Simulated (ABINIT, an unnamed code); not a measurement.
# Ta (Im-3m): phonons and their coupling to the electrons, part 2 of 7

How strong is the electron-phonon coupling in Ta (Im-3m)?

ABINIT 10.8.3; DFT PBE, scalar-relativistic, plane waves, PseudoDojo norm-conserving pseudopotentials.

So far. Step 3 (Relaxing the cell and atoms): The volume changes by +1.6 % in this run and stands +1.6 % from the first cell. Step 4 (Self-consistent run for the response): The cell stands at -0.57 GPa: the relaxation ran with a smoothed and higher cutoff, and the difference is a stress of the finite basis. The relaxed cell has a = 3.320 Å (conventional setting).

### 5. Zone-centre response

At q = 0 one unit cell holds all displacements. The response is solved for single atoms along the cell's directions, and symmetry skips those that follow from others. The crystal is treated as a metal, which screens a static field, so no field response is asked.

dfpt_gamma.abi

```

# common to the responses
getwfk_filepath "gso_WFK"
kptopt 2
nqpt 1
qpt 0.0 0.0 0.0
asr 0
chneut 0

# displacements
rfphon 1
rfatpol 1 1
rfdir 1 1 1
tolvrs 1.0d-10
prtwf 0
prtpot 1

# basis, mesh and filling
ecut 25.0
ngkpt 12 12 12
nshiftk 1
shiftk 0.0 0.0 0.0
istwfk *1
occopt 7
tsmear 0.01
nband 12
nstep 100
diemac 1000000.0
prtebands 0
prtgsr 0

# cell and atoms
acell 5.43274471 5.43274471 5.43274471
rprim 
    -0.5773502692 0.5773502692 0.5773502692
    0.5773502692 -0.5773502692 0.5773502692
    0.5773502692 0.5773502692 -0.5773502692
ntypat 1
znucl 73
natom 1
typat 1
xred 
    0.0 0.0 0.0
pp_dirpath "./pseudo"
pseudos "Ta.upf"
```

Command:

```sh
$ OMP_NUM_THREADS=1 mpirun -n 16 abinit dfpt_gamma.abi > dfpt_gamma.log
```

Numbers of over 12 decimals in the logs are rounded to 6 here.

dfpt_gamma.abo, the main output file:

```text
[banners, grids, parts of the stress and lines that vanish by symmetry left out]
- input  file    -> dfpt_gamma.abi
- output file    -> dfpt_gamma.abo
- root for input  files -> dfpt_gammai
- root for output files -> dfpt_gammao

 Symmetries : space group Im -3 m (#229); Bravais cI (body-center cubic)
================================================================================
 Values of the parameters that define the memory need of the present run (RF).
     intxc =       0      iscf =       7    lmnmax =       8     lnmax =       8
     mgfft =      27  mpssoang =       4    mqgrid =    3001     natom =       1
  nloc_mem =       1    nspden =       1   nspinor =       1    nsppol =       1
      nsym =      48    n1xccc =    2501    ntypat =       1    occopt =       7
   xclevel =       2
-    mband =          12        mffmem =           1         mkmem =          55
-   mkqmem =          55        mk1mem =          55           mpw =         747
      nfft =       19683          nkpt =         868
- my_mband =          12
================================================================================
================================================================================

--------------------------------------------------------------------------------
------------- Echo of variables that govern the present computation ------------
--------------------------------------------------------------------------------
-
- outvars: echo of selected default values
-   iomode0 =  0 , fftalg0 =312 , wfoptalg0 =  0
-
- outvars: echo of global parameters not present in the input file
-  max_nthreads =    1
-
 -outvars: echo values of preprocessed input variables --------
            acell      5.4327447100E+00  5.4327447100E+00  5.4327447100E+00 Bohr
              amu      1.80947900E+02
              asr           0
           chneut           0
             ecut      2.50000000E+01 Hartree
-          fftalg         312
           istwfk        1    0    0    0    0    0    1    0    0    0
                         0    0    0    0    0    0    0    0    0    0
                         0    0    0    0    0    0    0    0    0    0
                         0    0    0    0    0    0    0    0    0    0
                         0    0    0    0    0    0    0    0    0    0
                       outvar_i_n : Printing only first  50 k-points.
              ixc     -101130
              kpt      0.00000000E+00  0.00000000E+00  0.00000000E+00
                       8.33333333E-02  0.00000000E+00  0.00000000E+00
                       1.66666667E-01  0.00000000E+00  0.00000000E+00
                       2.50000000E-01  0.00000000E+00  0.00000000E+00
                       [...]
                       outvar_i_n : Printing only first  50 k-points.
           kptopt           2
         kptrlatt       12    0    0      0   12    0      0    0   12
          kptrlen      6.51929365E+01
P           mkmem          55
P          mkqmem          55
P          mk1mem          55
            natom           1
            nband          12
           nbdbuf           2
            ngfft          27      27      27
             nkpt         868
             nqpt           1
            nstep         100
             nsym          48
           ntypat           1
              occ      2.000000  2.000000  2.000000  2.000000  2.000000  2.000000
                       1.000000  0.000000  0.000000  0.000000  0.000000  0.000000
                       2.000000  2.000000  2.000000  2.000000  2.000000  2.000000
                       1.000000  0.000000  0.000000  0.000000  0.000000  0.000000
                       [...]
                       prtocc : prtvol=0, do not print more k-points.
           occopt           7
        optdriver           1
        prtebands           0
           prtgsr           0
           prtpot           1
            prtwf           0
           rfphon           1
            rprim     -5.7735026920E-01  5.7735026920E-01  5.7735026920E-01
                       5.7735026920E-01 -5.7735026920E-01  5.7735026920E-01
                       5.7735026920E-01  5.7735026920E-01 -5.7735026920E-01
          spgroup         229
           symrel      1  0  0   0  1  0   0  0  1      -1  0  0   0 -1  0   0  0 -1
                      -1 -1 -1   0  0  1   0  1  0       1  1  1   0  0 -1   0 -1  0
                       0  1  0   1  0  0  -1 -1 -1       0 -1  0  -1  0  0   1  1  1
                       0  0  1  -1 -1 -1   1  0  0       0  0 -1   1  1  1  -1  0  0
                       [...]
           tolvrs      1.00000000E-10
            typat      1
              wtk        0.00058    0.00116    0.00116    0.00116    0.00116    0.00116
                         0.00058    0.00116    0.00116    0.00116    0.00116    0.00116
                         0.00116    0.00116    0.00116    0.00116    0.00116    0.00116
                         0.00116    0.00116    0.00116    0.00116    0.00116    0.00116
                       [...]
                       outvars : Printing only first  50 k-points.
            znucl       73.00000

================================================================================

 chkinp: Checking input parameters for consistency.

================================================================================
== DATASET  1 ==================================================================
-   mpi_nproc: 16, omp_nthreads: 1 (-1 if OMP is not activated)

--- !DatasetInfo
iteration_state: {dtset: 1, }
dimensions: {natom: 1, nkpt: 868, mband: 12, nsppol: 1, nspinor: 1, nspden: 1, mpw: 747, }
cutoff_energies: {ecut:  25.0, pawecutdg:  -1.0, }
electrons: {nelect:   1.30000000E+01, charge:   0.00000000E+00, occopt:   7.00000000E+00, tsmear:   1.00000000E-02, }
meta: {optdriver: 1, rfphon: 1, }
...

 mkfilename: getwfk from: gso_WFK

 Real(R)+Recip(G) space primitive vectors, cartesian coordinates (Bohr,Bohr^-1):
 R(1)= -3.1365966  3.1365966  3.1365966  G(1)=  0.0000000  0.1594084  0.1594084
 R(2)=  3.1365966 -3.1365966  3.1365966  G(2)=  0.1594084  0.0000000  0.1594084
 R(3)=  3.1365966  3.1365966 -3.1365966  G(3)=  0.1594084  0.1594084  0.0000000
 Unit cell volume ucvol=  1.2343434E+02 bohr^3
 Angles (23,13,12)=  1.09471221E+02  1.09471221E+02  1.09471221E+02 degrees
 setup1 : take into account q-point for computing boxcut.

 getcut: wavevector=  0.0000  0.0000  0.0000  ngfft=  27  27  27
         ecut(hartree)=     25.000   => boxcut(ratio)=   2.12942

--- Pseudopotential description ------------------------------------------------
- pspini: atom type   1  psp file is ./pseudo/Ta.upf

   2.81919910E+02                                ecore*ucvol(ha*bohr**3)
--------------------------------------------------------------------------------

 ==>  initialize data related to q vector <==

 The list of irreducible perturbations for this q vector is:
    1)    idir= 1    ipert=   1

================================================================================

 The perturbation idir=   2  ipert=   1 is
 symmetric of a previously calculated perturbation.
 So, its SCF calculation is not needed.

 The perturbation idir=   3  ipert=   1 is
 symmetric of a previously calculated perturbation.
 So, its SCF calculation is not needed.

--------------------------------------------------------------------------------
 Perturbation wavevector (in red.coord.)   0.000000  0.000000  0.000000
 Perturbation : displacement of atom   1   along direction   1
 Found     6 symmetries that leave the perturbation invariant.
 symkpt : the number of k-points, thanks to the symmetries,
 is reduced to   189 .

--------------------------------------------------------------------------------

--------------------------------------------------------------------------------

 dfpt_looppert : total number of electrons, from k and k+q
  fully or partially occupied states are    1.300000E+01 and    1.300000E+01.
 Initialisation of the first-order wave-functions :
  ireadwf=   0

--- !BeginCycle
iteration_state: {dtset: 1, }
solver: {iscf: 7, nstep: 100, nline: 4, wfoptalg: 0, }
tolerances: {tolvrs: 1.00E-10, }
...

     iter   2DEtotal(Ha)        deltaE(Ha) residm    vres2
-ETOT  1  0.171498     -1.212E+03 2.197E+00 1.424E+02
 ETOT  2  3.00120995262887E-03 -1.685E-01 7.019E-02 3.840E+00
 ETOT  3  3.60548603623556E-04 -2.641E-03 4.936E-05 1.206E-01
 ETOT  4  2.81703977691450E-04 -7.884E-05 1.991E-06 6.832E-04
 ETOT  5  2.81341097945642E-04 -3.629E-07 1.020E-08 2.224E-06
 ETOT  6  2.81340140247721E-04 -9.577E-10 1.761E-10 5.834E-09
 ETOT  7  2.81340129106411E-04 -1.114E-11 1.287E-12 1.509E-11

 At SCF step    7       vres2   =  1.51E-11 < tolvrs=  1.00E-10 =>converged.
================================================================================

 ----iterations are completed or convergence reached----

 Mean square residual over all n,k,spin=   43.876E-16; max=  12.869E-13

 Thirteen components of 2nd-order total energy (hartree) are
 1,2,3: 0th-order hamiltonian combined with 1st-order wavefunctions
     kin0=   6.94299681E+02 eigvalue=   6.40151463E+01  local=  -4.43145447E+02
 4,5,6: 1st-order hamiltonian combined with 1st and 0th-order wfs
 loc psp =  -1.65701330E+03  Hartree=   3.54688482E+02     xc=  -8.03805138E+01
 note that "loc psp" includes a xc core correction that could be resolved
 7,8,9: eventually, occupation + non-local contributions
    edocc=   2.56618705E+02     enl0=   3.66205652E+02   enl1=  -7.67590107E+02
 1-9 gives the relaxation energy (to be shifted if some occ is /=2.0)
   erelax=  -1.21230170E+03
 10,11,12 Non-relaxation  contributions : frozen-wavefunctions and Ewald
 fr.local=   7.95794927E+02 fr.nonlo=   3.83795046E+02  Ewald=   0.00000000E+00
 13,14 Frozen wf xc core corrections (1) and (2)
 frxc 1  =  -1.31178214E+02  frxc 2 =   1.63890227E+02
 Resulting in :
 2DEtotal=    0.2813401293E-03 Ha. Also 2DEtotal=    0.765565492580E-02 eV
    (2DErelax=   -1.2123017040E+03 Ha. 2DEnonrelax=    1.2123019853E+03 Ha)
    (  non-var. 2DEtotal :    2.7991786197E-04 Ha)

================================================================================

 ---- first-order wavefunction calculations are completed ----

 ==> Compute Derivative Database <==

  2nd-order matrix (non-cartesian coordinates, masses not included,
   asr not included )
     j1       j2             matrix element
  dir pert dir pert     real part     imaginary part

   1    1   1    1         0.0002799192         0.0000000000
   1    1   2    1        -0.0000933064         0.0000000000
   1    1   3    1        -0.0000933064         0.0000000000
   1    1   2    3         0.0000000000         0.0000000000
   1    1   3    3         0.0000000000         0.0000000000

   2    1   1    1        -0.0000933064         0.0000000000
   2    1   2    1         0.0002799192         0.0000000000
   2    1   3    1        -0.0000933064         0.0000000000
   2    1   1    3         0.0000000000         0.0000000000
   2    1   3    3         0.0000000000         0.0000000000

   3    1   1    1        -0.0000933064         0.0000000000
   3    1   2    1        -0.0000933064         0.0000000000
   3    1   3    1         0.0002799192         0.0000000000
   3    1   1    3         0.0000000000         0.0000000000
   3    1   2    3         0.0000000000         0.0000000000

   1    3   2    1         0.0000000000         0.0000000000
   1    3   3    1         0.0000000000         0.0000000000

   2    3   1    1         0.0000000000         0.0000000000
   2    3   3    1         0.0000000000         0.0000000000

   3    3   1    1         0.0000000000         0.0000000000
   3    3   2    1         0.0000000000         0.0000000000

  Dynamical matrix, in cartesian coordinates,
   if specified in the inputs, asr has been imposed
     j1       j2             matrix element
  dir pert dir pert     real part    imaginary part

   1    1   1    1         0.0000094841         0.0000000000
   1    1   2    1         0.0000000000         0.0000000000
   1    1   3    1         0.0000000000         0.0000000000

   2    1   1    1         0.0000000000         0.0000000000
   2    1   2    1         0.0000094841         0.0000000000
   2    1   3    1         0.0000000000         0.0000000000

   3    1   1    1         0.0000000000         0.0000000000
   3    1   2    1         0.0000000000         0.0000000000
   3    1   3    1         0.0000094841         0.0000000000

  Phonon wavevector (reduced coordinates) :  0.00000  0.00000  0.00000
 Phonon energies in Hartree :
   5.362166E-06  5.362166E-06  5.362166E-06
 Phonon frequencies in cm-1    :
-  1.176859E+00  1.176859E+00  1.176859E+00

== END DATASET(S) ==============================================================
================================================================================

 -outvars: echo values of variables after computation
            acell      5.4327447100E+00  5.4327447100E+00  5.4327447100E+00 Bohr
           etotal      2.8134012911E-04
            fcart      0.0000000000E+00  0.0000000000E+00  0.0000000000E+00
           strten      0.0000000000E+00  0.0000000000E+00  0.0000000000E+00
================================================================================
```

Hardware: 16 MPI ranks of Arm Neoverse V1, shared host.

With one atom there are acoustic modes alone, which should vanish; they come out at 1.18 cm⁻¹ in size, the error that the sum rule removes later.

[end of part 2 of 7]

[Host names and launcher messages were left out of these logs when they were recorded.]

[Logs are printed without paths, hosts, clocks, repeated set-up lines and the standing remarks that a program may print on its own settings, such as how far it seeks lower states.]

[Hosts, paths, dates, database ids (printed as entryN), source tags and the programs' standing remarks are cut or masked in the printed files.]
